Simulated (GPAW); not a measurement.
# Collinear magnetic orders of MnHO2 with GPAW

Aim: find out whether MnHO2 carries moments, and which collinear order costs least.

Calculated with GPAW 26.7.0; LDA; plane waves with GPAW's PAW setups, scalar-relativistic.

Most raw output is cut from this account.

## Step 1: Starting point

Symmetry: Cm, No. 8, monoclinic system. The conventional cell has a = 5.659 Å, b = 2.888 Å, c = 4.752 Å, α = 90.00°, β = 107.53°, γ = 90.00°. Nearest to Mn lie 6 O at 1.91 to 2.32 Å. Nearest to H lie 1 O at 1.03 Å. Nearest to O lie 1 H at 1.03 Å and 3 Mn at 1.96 to 2.32 Å. O has 1 H at 1.48 Å and 3 Mn at 1.91 to 2.24 Å nearest. Farther neighbours and most contacts between anions are not listed.

Coordinates:

```
Mn H O
1.0
     2.82967   -1.44406    0.00000
     2.82967    1.44406    0.00000
    -1.43126    0.00000    4.53136
Mn H O
1 1 2
Cartesian
  5.5074 0.0000 0.0851
  1.9471 0.0000 2.5136
  2.0220 0.0000 3.5457
  1.8775 0.0000 1.0369
```

The cell comes from a database of computed structures and need not be the stable phase.

The settings of this session are not all sound (see the inputs), so it shows what such settings give, not the properties of the crystal.

## Step 2: Order 1, typed as ferro +

The parallel start comes first: it fits the smallest cell, keeps the most symmetry and shows whether parallel moments form.

order1.py reads:

```python
import json
import numpy as np
from ase import Atoms
from ase.parallel import paropen, parprint
from gpaw import GPAW

atoms = Atoms(['Mn', 'H', 'O', 'O'],
    cell=[[2.82967322, -1.44406452, 0.0],
         [2.82967322, 1.44406452, 0.0],
         [-1.43125534, 0.0, 4.53135542]],
    scaled_positions=[[0.97790659, 0.97790659, 0.01877441],
         [0.48433956, 0.48433956, 0.55472081],
         [0.55517488, 0.55517488, 0.78247092],
         [0.38962752, 0.38962752, 0.22882038]],
    pbc=True,
    magmoms=[4.5, 0.0, 0.0, 0.0])
atoms.calc = GPAW(mode={'name': 'pw', 'ecut': 350.0},
    xc='LDA',
    kpts={'size': (6, 6, 6), 'gamma': True},
    occupations={'name': 'fermi-dirac', 'width': 0.02},
    convergence={'density': 1e-05, 'energy': 1e-05},
    maxiter=200,
    eigensolver='davidson',
    symmetry={'tolerance': 1e-4},
    txt='order1.txt')
e = atoms.get_potential_energy(force_consistent=True)
res = {'free_energy': e, 'energy_sigma0': atoms.get_potential_energy(), 'fermi_energy': atoms.calc.get_fermi_level()}
res['moments'] = atoms.get_magnetic_moments().tolist()
res['total'] = atoms.get_magnetic_moment()
parprint('site moments (muB):', np.round(res['moments'], 3))
parprint(f"total moment: {res['total']:.3f} muB")
parprint(f'free energy: {e:.6f} eV')
atoms.calc.write('order1.gpw')
with paropen('results.json', 'w') as f:
    json.dump(res, f)
```

Command:

```bash
> OMP_NUM_THREADS=1 python3 order1.py > order1.log
```

The job ended after 34 s (1 MPI rank of Arm Neoverse V1, shared host; peak memory 0.17 GiB).

Spin moment in the augmentation sphere by atom:

```
atom  spin moment in the augmentation sphere (μB)
 Mn1                                         3.55
  H2                                         0.01
  O3                                         0.06
  O4                                         0.08
```

Numbers from this step:

```yaml
magnetization: 3.988 μB
final_state: ferromagnetic
```

After 12 cycles the largest moment stands at 3.55 μB.

## Step 3: Run 2 (antiferro q=(0,1/2,0) +-)

Reversing part of the moments tests the sign of the couplings between them.

The cell is doubled to 8 atoms to hold this order. Its mesh is chosen so that both cells sample the same points.

order2.py reads:

```python
import json
import numpy as np
from ase import Atoms
from ase.parallel import paropen, parprint
from gpaw import GPAW

atoms = Atoms(['Mn', 'Mn', 'H', 'H', 'O', 'O', 'O', 'O'],
    cell=[[2.82967322, -1.44406452, 0.0],
         [5.65934643, 2.88812905, 0.0],
         [-1.43125534, 0.0, 4.53135542]],
    scaled_positions=[[0.97790659, 0.4889533, 0.01877441],
         [0.97790659, 0.9889533, 0.01877441],
         [0.48433956, 0.24216978, 0.55472081],
         [0.48433956, 0.74216978, 0.55472081],
         [0.55517488, 0.27758744, 0.78247092],
         [0.55517488, 0.77758744, 0.78247092],
         [0.38962752, 0.19481376, 0.22882038],
         [0.38962752, 0.69481376, 0.22882038]],
    pbc=True,
    magmoms=[4.5, -4.5, 0.0, 0.0, 0.0, 0.0, 0.0, 0.0])
atoms.calc = GPAW(mode={'name': 'pw', 'ecut': 350.0},
    xc='LDA',
    kpts={'size': (6, 3, 6), 'gamma': True},
    occupations={'name': 'fermi-dirac', 'width': 0.02},
    convergence={'density': 1e-05, 'energy': 1e-05},
    maxiter=200,
    eigensolver='davidson',
    symmetry={'tolerance': 1e-4},
    txt='order2.txt')
e = atoms.get_potential_energy(force_consistent=True)
res = {'free_energy': e, 'energy_sigma0': atoms.get_potential_energy(), 'fermi_energy': atoms.calc.get_fermi_level()}
res['moments'] = atoms.get_magnetic_moments().tolist()
res['total'] = atoms.get_magnetic_moment()
parprint('site moments (muB):', np.round(res['moments'], 3))
parprint(f"total moment: {res['total']:.3f} muB")
parprint(f'free energy: {e:.6f} eV')
atoms.calc.write('order2.gpw')
with paropen('results.json', 'w') as f:
    json.dump(res, f)
```

Command:

```bash
> OMP_NUM_THREADS=1 python3 order2.py > order2.log
```

Elapsed: 99 s, on 1 MPI rank; peak memory 0.25 GiB.

Spin moment in the augmentation sphere by atom:

```
atom  spin moment in the augmentation sphere (μB)
 Mn1                                         3.37
 Mn2                                        -3.37
  H3                                         0.00
  H4                                         0.00
  O5                                         0.03
  O6                                        -0.03
  O7                                        -0.03
  O8                                         0.03
```

Read from the output:

```yaml
magnetization: 0 μB
final_state: antiferromagnetic
```

It lies 137 meV a seeded atom under the first start, and its largest moment is 3.37 μB against 3.55 μB.

## Step 4: Run 3 (antiferro q=(1/2,1/2,1/2) +-)

An opposed order shows whether the pairs that it reverses prefer unlike signs.

This order needs a doubled cell of 8 atoms. Its mesh is chosen so that both cells sample the same points.

order3.py reads:

```python
import json
import numpy as np
from ase import Atoms
from ase.parallel import paropen, parprint
from gpaw import GPAW

atoms = Atoms(['Mn', 'Mn', 'H', 'H', 'O', 'O', 'O', 'O'],
    cell=[[5.65934643, -2.88812905, 0.0],
         [5.65934643, 0.0, 0.0],
         [1.39841788, -1.44406452, 4.53135542]],
    scaled_positions=[[0.9906128, 0.97790659, 0.01877441],
         [0.4906128, 0.97790659, 0.01877441],
         [0.7226396, 0.48433956, 0.55472081],
         [0.2226396, 0.48433956, 0.55472081],
         [0.60876454, 0.55517488, 0.78247092],
         [0.10876454, 0.55517488, 0.78247092],
         [0.88558981, 0.38962752, 0.22882038],
         [0.38558981, 0.38962752, 0.22882038]],
    pbc=True,
    magmoms=[4.5, -4.5, 0.0, 0.0, 0.0, 0.0, 0.0, 0.0])
atoms.calc = GPAW(mode={'name': 'pw', 'ecut': 350.0},
    xc='LDA',
    kpts={'size': (3, 6, 6), 'gamma': True},
    occupations={'name': 'fermi-dirac', 'width': 0.02},
    convergence={'density': 1e-05, 'energy': 1e-05},
    maxiter=200,
    eigensolver='davidson',
    symmetry={'tolerance': 1e-4},
    txt='order3.txt')
e = atoms.get_potential_energy(force_consistent=True)
res = {'free_energy': e, 'energy_sigma0': atoms.get_potential_energy(), 'fermi_energy': atoms.calc.get_fermi_level()}
res['moments'] = atoms.get_magnetic_moments().tolist()
res['total'] = atoms.get_magnetic_moment()
parprint('site moments (muB):', np.round(res['moments'], 3))
parprint(f"total moment: {res['total']:.3f} muB")
parprint(f'free energy: {e:.6f} eV')
atoms.calc.write('order3.gpw')
with paropen('results.json', 'w') as f:
    json.dump(res, f)
```

Command:

```bash
> OMP_NUM_THREADS=1 python3 order3.py > order3.log
```

Run time: 2.8 min. Hardware: 1 MPI rank; peak memory 0.26 GiB.

The program warns that the cell vectors are strongly skewed. A reduced cell would be the safer input.

Spin moment in the augmentation sphere by atom:

```
atom  spin moment in the augmentation sphere (μB)
 Mn1                                         3.41
 Mn2                                        -3.41
  H3                                         0.00
  H4                                         0.00
  O5                                        -0.01
  O6                                         0.01
  O7                                        -0.01
  O8                                         0.01
```

Numbers from this step:

| Property | Result |
| --- | --- |
| magnetization | 0 μB |
| final state | antiferromagnetic |

It lies 80.6 meV a seeded atom under the first start, and its largest moment is 3.41 μB against 3.55 μB.

## Step 5: Run 4 (no spin polarisation)

A run without seeds gives the energy of the state without moments.

nospin.py reads:

```python
import json
import numpy as np
from ase import Atoms
from ase.parallel import paropen, parprint
from gpaw import GPAW

atoms = Atoms(['Mn', 'H', 'O', 'O'],
    cell=[[2.82967322, -1.44406452, 0.0],
         [2.82967322, 1.44406452, 0.0],
         [-1.43125534, 0.0, 4.53135542]],
    scaled_positions=[[0.97790659, 0.97790659, 0.01877441],
         [0.48433956, 0.48433956, 0.55472081],
         [0.55517488, 0.55517488, 0.78247092],
         [0.38962752, 0.38962752, 0.22882038]],
    pbc=True)
atoms.calc = GPAW(mode={'name': 'pw', 'ecut': 350.0},
    xc='LDA',
    kpts={'size': (6, 6, 6), 'gamma': True},
    occupations={'name': 'fermi-dirac', 'width': 0.02},
    convergence={'density': 1e-05, 'energy': 1e-05},
    maxiter=200,
    eigensolver='davidson',
    symmetry={'tolerance': 1e-4},
    txt='nospin.txt')
e = atoms.get_potential_energy(force_consistent=True)
res = {'free_energy': e, 'energy_sigma0': atoms.get_potential_energy(), 'fermi_energy': atoms.calc.get_fermi_level()}
parprint(f'free energy: {e:.6f} eV')
atoms.calc.write('nospin.gpw')
with paropen('results.json', 'w') as f:
    json.dump(res, f)
```

Command:

```bash
> OMP_NUM_THREADS=1 python3 nospin.py > nospin.log
```

The job ended after 19 s (1 MPI rank; peak memory 0.15 GiB).

Read from the output:

| Quantity | Value |
| --- | --- |
| final state | non-magnetic (no spin polarisation) |

It lies 1088 meV a seeded atom over the first start.

## Step 6: An attempt with other settings

An input with a fault is tried, to see how the program answers.

run.py reads:

```python
import json
import numpy as np
from ase import Atoms
from ase.parallel import paropen, parprint
from gpaw import GPAW

atoms = Atoms(['Mn', 'H', 'O', 'O'],
    cell=[[2.82967322, -1.44406452, 0.0],
         [2.82967322, 1.44406452, 0.0],
         [-1.43125534, 0.0, 4.53135542]],
    scaled_positions=[[0.97790659, 0.97790659, 0.01877441],
         [0.48433956, 0.48433956, 0.55472081],
         [0.55517488, 0.55517488, 0.78247092],
         [0.38962752, 0.38962752, 0.22882038]],
    pbc=True,
    magmoms=[4.5, 0.0, 0.0, 0.0])
atoms.calc = GPAW(mode={'name': 'pw', 'ecut': 350.0},
    xc='LDA',
    kpts={'size': (6, 6, 6), 'gamma': True},
    occupations={'name': 'fermi-dirac', 'width': 0.02},
    convergence={'density': 1e-05, 'energy': 1e-05},
    maxiter=75,
    mixer={'name': 'pulay', 'beta': 0.8, 'nmaxold': 1, 'weight': 1},
    eigensolver='davidson',
    symmetry={'tolerance': 1e-4},
    txt='run.txt')
e = atoms.get_potential_energy(force_consistent=True)
res = {'free_energy': e, 'energy_sigma0': atoms.get_potential_energy(), 'fermi_energy': atoms.calc.get_fermi_level()}
res['moments'] = atoms.get_magnetic_moments().tolist()
res['total'] = atoms.get_magnetic_moment()
parprint('site moments (muB):', np.round(res['moments'], 3))
parprint(f"total moment: {res['total']:.3f} muB")
parprint(f'free energy: {e:.6f} eV')
atoms.calc.write('run.gpw')
with paropen('results.json', 'w') as f:
    json.dump(res, f)
```

Command:

```bash
> OMP_NUM_THREADS=1 python3 run.py > run.log
```

Elapsed: 3.4 min, on 1 MPI rank; peak memory 0.16 GiB.

The fault put into the input: mixing far too strong.

Taking so much of each cycle's output makes the cycles overshoot; a small step or a mixer with history is the cure.

## Step 7: Ranking

These are free energies at a smearing of 0.02 eV, so its entropy term is in the differences. They are divided by the number of seeded atoms, so that cells of unlike size compare. Wavevectors q in the names are fractions of the reciprocal vectors of the first run's cell.

Orders:

```
                       start        final state  typed order kept  energy over the lowest (meV a seeded atom)  largest site moment (μB)  net moment (μB a primitive cell)  mesh matched  CPU time (s)
                     ferro +      ferromagnetic               yes                                       137.1                     3.553                             3.988           yes         34.16
    antiferro q=(0,1/2,0) +-  antiferromagnetic               yes                                           0                      3.37                                 0           yes         98.99
antiferro q=(1/2,1/2,1/2) +-  antiferromagnetic               yes                                       56.53                     3.409                                 0           yes         169.5
        no spin polarisation       non-magnetic                 -                                        1225                         0                                 0           yes         19.49
```

## Step 8: What came out

```
lowest state found                 : antiferromagnetic (typed antiferro q=(0,1/2,0) +-)
largest site moment                : 3.37 μB
next state                         : antiferromagnetic, 56.5 meV a seeded atom higher
energy gained by spin polarisation : 1225 meV a seeded atom
```

What this shows: The lowest state found is antiferromagnetic, reached from the start antiferro q=(0,1/2,0) +-, with moments up to 3.37 μB. The next state costs 57 meV a seeded atom. Forming the largest moments gains far more than ordering them, so they should outlast the ordering temperature. Only 4 starts are shown; other collinear patterns, canted and longer-period orders are not.

[Logs and program files are shortened in this print: banners, set-up blocks, solver, clock and traceback lines can be left out without a mark of their own.]

[Logs are printed without paths, hosts, clocks, repeated set-up lines and the standing remarks that a program may print on its own settings, such as how far it seeks lower states.]

[Hosts, paths, dates, database ids (printed as entryN), source tags and the programs' standing remarks are cut or masked in the printed files.]

[Where a cell is said to come from a database of computed structures, the database is the Materials Project.]
